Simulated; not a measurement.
# Lattice dynamics of NbAgO3 (Pm-3m), part 2 of 2

Wanted: vibrations and spectra of NbAgO3 (Pm-3m); the cell is already relaxed. After the zone centre comes a 4×4×4 q mesh on a 8×8×8 k mesh.

DFT PBEsol, scalar-relativistic, plane waves, PAW; PAW set soft_1.

So far. Step 2 (Linear response at the zone centre): Before it was imposed, the acoustic sum rule was missed by 1.4e-4 eV/Å² and the charge sum rule by 0.0048 e. Small misses are needed for a sound result but don't prove that mesh and cutoff are converged. The lowest optical mode is imaginary, 179.2i cm⁻¹, so the energy falls along it.

### 3. Phonons on a q mesh

Stability and thermal properties need the whole zone. Linear response on a 4×4×4 q mesh gives force constants as far as a supercell of that size would, and the tensors from the zone-centre run are typed in so that the long-range dipole term is interpolated apart.

The input, input.yaml:

```yaml
crystal:
  lattice:
    - [3.9502618676, 0.0, 0.0]
    - [0.0, 3.9502618676, 0.0]
    - [0.0, 0.0, 3.9502618676]
  atoms:
    - { symbol: Nb, position: [0.0, 0.0, 0.0] }
    - { symbol: Ag, position: [0.5, 0.5, 0.5] }
    - { symbol: O, position: [0.5, 0.0, 0.0] }
    - { symbol: O, position: [0.0, 0.5, 0.0] }
    - { symbol: O, position: [0.0, 0.0, 0.5] }
kpoints:
  mp_grid: { grid: [8, 8, 8] }
hamiltonian:
  xc: pbesol
  pseudopotentials: { kind: paw, paw: { folder: soft_1 }, xc_functional: pbe }
scf:
  occupations: { method: fixed }
output:
  eigenvalues: true
phonons:
  method: dfpt
  qmesh: [4, 4, 4]
  temperatures: { t_max: 1000, t_step: 50 }
  qpath:
    path:
      - [[0.0, 0.0, 0.0], [0.0, 0.5, 0.0], [0.5, 0.5, 0.0], [0.0, 0.0, 0.0], [0.5, 0.5, 0.5], [0.0, 0.5, 0.0]]
      - [[0.5, 0.5, 0.5], [0.5, 0.5, 0.0]]
    npoints: 10
  non_analytic_term:
    high_frequency_dielectric_tensor: [[7.9058, 0.0, 0.0], [0.0, 7.9058, 0.0], [0.0, 0.0, 7.9058]]
    born_effective_charges:
      - { species: Nb, tensor: [[9.7984, 0.0, 0.0], [0.0, 9.7984, 0.0], [0.0, 0.0, 9.7984]] }
      - { species: Ag, tensor: [[1.5883, 0.0, 0.0], [0.0, 1.5883, 0.0], [0.0, 0.0, 1.5883]] }
      - { species: O, tensor: [[-7.6545, 0.0, 0.0], [0.0, -1.8661, 0.0], [0.0, 0.0, -1.8661]] }
      - { species: O, tensor: [[-1.8661, 0.0, 0.0], [0.0, -7.6545, 0.0], [0.0, 0.0, -1.8661]] }
      - { species: O, tensor: [[-1.8661, 0.0, 0.0], [0.0, -1.8661, 0.0], [0.0, 0.0, -7.6545]] }
    source: "zone-centre run at this cell"
```

Run with:

```
dft run input.yaml --threads 4 --pin off --max-ram 10240MiB --backend cpu --events-out ev --progress --plain --runs-dir out
```

Numbers of over 12 decimals in the logs are rounded to 6 here.

What it wrote:

```text
[...]
Crystal: 5 atoms, lattice volume = 61.642 Å³
Basis set: ecut = 420 eV, 1213 PW (Γ), exchange–correlation on 54×54×54 points (8 copies of the dense FFT grid, shifted against one another)
Bands: 30, of which v1, the nominal top of the filled ones, is band 25 counted from 1 (24 counted from 0)
Symmetry: 48 space group operations
k-points: 35 of 512
[...]
SCF iter   1: F=—  HF=-13703.012413 eV  |F-HF|=—  |Δ(HF+E_count)|=         —  Δρ=8.30e-2  dr2=4.71e0  ethr=3.10e-3  ⟨swp⟩=4.0  Hψ=3362  notcnv=0  defer=58
[...]
SCF iter  11: F=-13701.841628 eV  HF=-13701.841628 eV  |F-HF|=0.00e0  |Δ(HF+E_count)|=  3.64e-12  Δρ=1.27e-7  dr2=6.59e-12  ethr=1.00e-12  ⟨swp⟩=11.3  Hψ=5426  notcnv=0
SCF 1 converged in 11 iterations: F = -13701.841628 eV  dr2 = 6.59e-12
[...]
NSCF: frozen V_eff on 35 k-points
[...]
DFPT response loops at q = (0, 0, 0) (fractional): preconditioner auto → Resta (q_TF=auto, 2.635 Å⁻¹)  ε∞=6.5 (no band partly filled); β = 1.00, the filter's whole step (`scf.mixing.beta` (0.50) is not read by the response loops at its default; to damp them type it under 1.00, their step now; it binds the ground state too); Broyden in place of MSR1
[...]
SCF converged after 11 iterations
Free energy (F): -13701.841628 eV
[...]
Internal energy: -13701.841628 eV  (E = F + TS)
E sigma→0 (E₀):  -13701.841628 eV
Fermi energy:    10.717965 eV
[...]
--- Band table (eV; the first three rows and the last of 35) ---
  k-point 0: bands = [... 21 lower, 9.2286, 9.5980, 9.5980, 9.5980, 12.3014, 12.3014, 12.3014, 12.3728, ... 1 higher]
  k-point 1: bands = [... 21 lower, 9.4784, 9.6498, 9.6705, 9.6705, 12.2760, 12.7232, 12.7232, 12.7756, ... 1 higher]
  k-point 2: bands = [... 21 lower, 9.3595, 10.0838, 10.0998, 10.0998, 12.2134, 13.6170, 13.6170, 13.6968, ... 1 higher]
  k-point 34: bands = [... 21 lower, 9.4164, 10.3595, 10.3595, 10.3595, 14.0650, 15.9615, 15.9615, 15.9615, ... 1 higher]
--- Phonons (Γ-DFPT): 4 representative perturbations + reference (Σ response iterations 12) ---
  ASR residual: 3.397e-4 → 0.000e0 eV/Å²; symmetrization residual: 9.013e-6 eV/Å²
  ASR residual per site (eV/Å²): 2.14e-4 5.03e-5 3.40e-4 3.40e-4 3.40e-4
[...]
--- Phonons (arbitrary-q DFPT): 10 irreducible q on the 4×4×4 mesh ---
  q = [0.0000, 0.0000, 0.0000] (star 1, of the zone-centre solve; hermiticity 1.79e-6, symmetrization 1.47e-12): -179.23 -179.23 -179.23 -0.00 0.00 0.00 56.28 56.28 56.28 105.96 105.96 105.96 499.00 499.00 499.00
  q = [0.0000, 0.0000, 0.2500] (star 6, 9 solved perturbations in 1560 linear systems a pass and spin channel, the states on 200 of 512 k-point pairs; hermiticity 5.00e-7, symmetrization 1.36e-12): -138.78 -138.78 34.15 34.15 55.82 55.82 59.67 127.94 181.05 189.84 189.84 372.64 492.01 492.01 811.16
[...]
q = [0.0000, 0.2500, -0.5000] (star 12, 15 solved perturbations on 200 of 512 k-point pairs; hermiticity 4.71e-7, symmetrization 9.24e-15): -88.67 -76.76 41.63 42.29 44.14 165.38 179.82 201.61 256.42 256.47 323.61 398.82 472.57 534.51 859.52
[...]
sum rule: each row above includes the acoustic sum rule's correction from the zone centre's row sums; it moved no ω² by more than (2.40 cm⁻¹)²
  mesh force constants: q→R imaginary residual 7.60e-19; ASR residual 3.397e-4 → 0.000e0 eV/Å²; symmetrization residual 1.421e-14 eV/Å²
  interpolated dispersion: 63 rows × 15 modes
  density of states and harmonic sums: on the 16×16×16 q-mesh, interpolated from the force constants of a 4×4×4 supercell (with the dipole–dipole term of supplied tensors)
  largest difference from the sums on the solved wave vectors: F 3.46e-2 eV, S 5.83e-5 and C_V 2.35e-5 eV/K
  zero-point energy: 0.229812 eV/cell   skipped modes (ω ≤ 0): 286, of them read as no rigid motion or as one in doubt: 283 (1.584e0 modes/cell left out, lowest -179.23 cm⁻¹)   left out of the sums: 1.06e-1 of the cell's modes: C_V's classical limit lies that fraction below 3 k_B per atom; for a crystal, a wire or a layer, F and S can be off by more, and a phonons.interpolated_qmesh denser along its periods is the remedy for the sampling
```

It took 12 min on 4 threads of Arm Neoverse V2, shared host; peak memory 2.3 GiB; 47 min of CPU time.

Numbers from this step:

```
sum-rule residual before enforcement                    : 3.40e-4 eV/Å²
lowest frequency on the path                            : -179.2 cm⁻¹
highest frequency on the path or at a solved wavevector : 923.8 cm⁻¹
lowest mode on the q mesh (acoustic modes at Γ apart)   : -179.2 cm⁻¹
```

Frequencies (cm⁻¹) solved at each irreducible wavevector; negative means imaginary. Frequencies by wavevector, by row:

```tsv
q in reciprocal lattice units	star	mode 1	mode 2	mode 3	mode 4	mode 13	mode 14	mode 15
0 0 0	1	-179.2	-179.2	-179.2	0	499	499	499
0 0 0.25	6	-138.8	-138.8	34.1	34.1	492	492	811.2
0 0 -0.5	3	-122.5	-122.5	41.5	41.5	482.2	482.2	825.6
0 0.25 0.25	12	-95.8	-35.5	34.9	43	483.9	533.9	842
0 0.25 -0.5	12	-88.7	-76.8	41.6	42.3	472.6	534.5	859.5
0 -0.5 -0.5	3	-162.3	-85.6	40.8	40.8	459.3	538.8	884.3
0.25 0.25 0.25	8	-46.4	33.7	33.7	42	519.9	519.9	869.2
0.25 0.25 -0.5	12	-92.8	21.3	40.3	42	506.1	524	886.5
0.25 -0.5 -0.5	6	-159.1	-35.8	-35.8	44.7	497.4	516.7	906.5
-0.5 -0.5 -0.5	1	-155.9	-155.9	-155.9	48.5	492.6	492.6	923.8
```

Interpolated from a 4×4×4 q mesh, with the LO-TO term (at Γ the limit along the path; where Γ stands inside the path, tables give the limit on arrival). Phonon branches along the path, in cm⁻¹:

```tsv
point	branch 1	branch 2	branch 3	branch 4	branch 12	branch 13	branch 14	branch 15
Γ	-179	-179	0	0	344	499	499	787
halfway	-139	-139	34	34	373	492	492	811
X	-122	-122	42	42	410	482	482	826
halfway	-89	-77	42	42	399	473	534	860
M	-162	-86	41	41	383	459	539	884
halfway	-96	-36	35	43	375	484	534	842
Γ	-179	-179	0	0	344	499	499	787
halfway	-46	34	34	42	373	520	520	869
R	-156	-156	-156	48	370	493	493	924
halfway	-93	21	40	42	390	506	524	886
X	-122	-122	42	42	410	482	482	826
jump to R	-156	-156	-156	48	370	493	493	924
halfway	-159	-36	-36	45	377	497	517	906
M	-162	-86	41	41	383	459	539	884
```

The phonon density of states has structure finer than the step of the table below, so its rows give means over 50 cm⁻¹, whole bins alone (the curve runs from -185 to 925 cm⁻¹). Peaks (cm⁻¹: height): 45.0: 0.193, 385.0: 0.0399, 495.0: 0.0366.

Tetrahedra on a 16×16×16 mesh, mean over bins of 10 cm-1. Interpolated from a 4×4×4 q mesh. Phonon density of states against wavenumber; means over each step:

```tsv
wavenumber (cm⁻¹)	phonon density of states (1/cm⁻¹/cell)
-150	0.00687
-100	0.0135
-50	0.00898
0	0.00845
50	0.0636
100	0.0207
150	0.0211
200	0.0190
250	0.0221
300	0.0225
350	0.0177
400	0.0155
450	0.00205
500	0.0287
550	0.00924
600	0
650	0
700	5.0e-6
750	1.0e-5
800	0.00274
850	0.00975
900	0.00743
```

The partial phonon density of states has structure finer than the step of the table below, so its rows give means over 50 cm⁻¹, whole bins alone (the curve runs from -189 to 961 cm⁻¹). Peaks (cm⁻¹: height): Ag 42.2: 0.117; Nb -88.0: 0.00693, 114.5: 0.0093, 172.4: 0.0129, 230.3: 0.0103, 273.7: 0.0111, 309.8: 0.0110, 389.4: 0.00816; O -124.1: 0.0103, 143.5: 0.0154, 259.2: 0.0178, 382.1: 0.0226, 497.9: 0.0338, 881.2: 0.0117.

Phonopy on the run's constants, 15x15x15 mesh, Gaussian sigma 8.2 cm-1. Interpolated from a 4×4×4 q mesh. Table of partial phonon density of states by wavenumber; means over each step; values in 1/cm⁻¹/cell:

```tsv
wavenumber (cm⁻¹)	Ag	Nb	O
-150	1.4e-5	8.3e-4	0.00648
-100	2.0e-4	0.00477	0.00876
-50	4.9e-4	0.00337	0.00498
0	0.00405	5.5e-4	0.00208
50	0.0529	0.00262	0.00842
100	0.00142	0.00661	0.0140
150	3.8e-4	0.00634	0.0134
200	1.9e-4	0.00697	0.0120
250	1.2e-4	0.00738	0.0144
300	9.6e-5	0.00916	0.0133
350	7.2e-5	0.00603	0.0126
400	3.7e-5	0.00464	0.0101
450	0	1.7e-5	0.00287
500	0	4.9e-5	0.0277
550	0	4.0e-6	0.00935
600	0	0	2.4e-7
650	0	0	0
700	0	0	0
750	0	1.9e-6	1.4e-5
800	4.0e-6	2.0e-4	0.00274
850	6.2e-6	3.0e-4	0.00924
900	0	1.2e-4	0.00718
```

Symmetry leaves 10 wavevectors to solve. The lowest mode among them, the acoustic zeros apart, lies at Γ and is imaginary, 179.2i cm⁻¹, so the energy falls along it.

### 4. Isotope substitution, element Ag, natural mass 107.868 amu

An isotope changes the mass and not the force constants, so no new electronic calculation is needed; the shifts show which modes move this element.

The same force constants with the mass of Ag changed from 107.868 to 108.905 u (phonopy, no LO-TO term). Both lists are sorted by frequency; levels can cross, so a row need not hold one and the same mode. Modes under 3 cm⁻¹ are left out. Isotope shifts, by row, the first 40 of 57 rows:

```tsv
q	rank	natural mass (cm⁻¹)	changed mass (cm⁻¹)
0 0 0	1	-179.2	-179.2
0 0 0	2	-179.2	-179.2
0 0 0	3	-179.2	-179.2
0 0 0	7	56.28	56.13
0 0 0	8	56.28	56.13
0 0 0	9	56.28	56.13
0 0 0	10	106	106
0 0 0	11	106	106
0 0 0	12	106	106
0 0 0	13	499	499
0 0 0	14	499	499
0 0 0	15	499	499
0 0 0.25	1	-138.8	-138.8
0 0 0.25	2	-138.8	-138.8
0 0 0.25	3	34.15	34.04
0 0 0.25	4	34.15	34.04
0 0 0.25	5	55.82	55.73
0 0 0.25	6	55.82	55.73
0 0 0.25	7	59.67	59.39
0 0 0.25	8	127.9	127.9
0 0 0.25	9	181.1	181.1
0 0 0.25	10	189.8	189.8
0 0 0.25	11	189.8	189.8
0 0 0.25	12	372.6	372.6
0 0 0.25	13	492	492
0 0 0.25	14	492	492
0 0 0.25	15	811.2	811.1
0 0 -0.5	1	-122.5	-122.5
0 0 -0.5	2	-122.5	-122.5
0 0 -0.5	3	41.51	41.31
0 0 -0.5	4	41.51	41.31
0 0 -0.5	5	48.94	48.94
0 0 -0.5	6	48.94	48.94
0 0 -0.5	7	73.27	72.92
0 0 -0.5	8	142.4	142.4
0 0 -0.5	9	228.2	228.2
0 0 -0.5	10	257.8	257.8
0 0 -0.5	11	257.8	257.8
0 0 -0.5	12	410.3	410.3
0 0 -0.5	13	482.2	482.2
```

A mode of this element alone would shift by -0.48 %. The highest zone-centre frequency without the field goes from 499.0 to 499.0 cm⁻¹ (+0.0 %).

### 5. Isotope substitution, element O, natural mass 15.999 amu

The same for O, from 16.00 to 18.00 u.

The same force constants with the mass of O changed from 15.999 to 17.999 u (phonopy, no LO-TO term). Both lists are sorted by frequency; levels can cross, so a row need not hold one and the same mode. Modes under 3 cm⁻¹ are left out. Isotope shifts, by row, the first 40 of 57 rows:

```tsv
q	rank	natural mass (cm⁻¹)	changed mass (cm⁻¹)
0 0 0	1	-179.2	-172
0 0 0	2	-179.2	-172
0 0 0	3	-179.2	-172
0 0 0	7	56.28	55.93
0 0 0	8	56.28	55.93
0 0 0	9	56.28	55.93
0 0 0	10	106	99.9
0 0 0	11	106	99.9
0 0 0	12	106	99.9
0 0 0	13	499	470.5
0 0 0	14	499	470.5
0 0 0	15	499	470.5
0 0 0.25	1	-138.8	-134.8
0 0 0.25	2	-138.8	-134.8
0 0 0.25	3	34.15	33.74
0 0 0.25	4	34.15	33.74
0 0 0.25	5	55.82	54.82
0 0 0.25	6	55.82	54.82
0 0 0.25	7	59.67	59.64
0 0 0.25	8	127.9	120.6
0 0 0.25	9	181.1	176.7
0 0 0.25	10	189.8	179
0 0 0.25	11	189.8	179
0 0 0.25	12	372.6	358.8
0 0 0.25	13	492	463.9
0 0 0.25	14	492	463.9
0 0 0.25	15	811.2	768
0 0 -0.5	1	-122.5	-119.6
0 0 -0.5	2	-122.5	-119.6
0 0 -0.5	3	41.51	41.51
0 0 -0.5	4	41.51	41.51
0 0 -0.5	5	48.94	47.25
0 0 -0.5	6	48.94	47.25
0 0 -0.5	7	73.27	73.26
0 0 -0.5	8	142.4	134.2
0 0 -0.5	9	228.2	220.1
0 0 -0.5	10	257.8	243
0 0 -0.5	11	257.8	243
0 0 -0.5	12	410.3	400.9
0 0 -0.5	13	482.2	454.7
```

A mode of this element alone would shift by -5.72 %. The highest zone-centre frequency without the field goes from 499.0 to 470.5 cm⁻¹ (-5.7 %).

### 6. Summary of results

```
space group (within 0.01 Å)                             : Pm-3m
volume per atom                                         : 12.3 Å³
gap on the k-mesh                                       : 1.40 eV
highest optical mode at the zone centre (no LO-TO term) : 499 cm⁻¹
top of the zone-centre spectrum with the field          : 787 cm⁻¹
lowest optical zone-centre mode                         : -179 cm⁻¹
mean high-frequency dielectric constant                 : 7.91
largest Born charge (third of the trace)                : 9.80 e
lowest mode on the q mesh (acoustic modes at Γ apart)   : -179 cm⁻¹
highest frequency on the path or at a solved wavevector : 924 cm⁻¹
imaginary modes on the 4×4×4 q mesh                     : yes
```

What this shows: Modes are clearly imaginary (beyond 10i cm⁻¹) at 10 of the 10 irreducible wavevectors, most at Γ (179.2i cm⁻¹), so this structure is not a minimum of the energy. Without the field, the optical modes at Γ span -179 to 499 cm⁻¹ (negative means imaginary). The highest mode in this list at Γ, 499.0 cm⁻¹, is mostly motion of O (100 % of the kinetic energy). With the macroscopic field of the longitudinal modes the top of the zone-centre spectrum lies at 787 cm⁻¹, against 499 cm⁻¹ without it. Among the real modes, the strongest infrared line is at 499 cm⁻¹. The PAW files were made for PBE and serve the other functionals too. These are harmonic frequencies at zero temperature: anharmonic shifts, linewidths and thermal expansion are left out.

[Logs are printed without paths, hosts, clocks, repeated set-up lines and the standing remarks that a program may print on its own settings, such as how far it seeks lower states.]

[Hosts, paths, dates, database ids (printed as entryN), source tags and the programs' standing remarks are cut or masked in the printed files.]
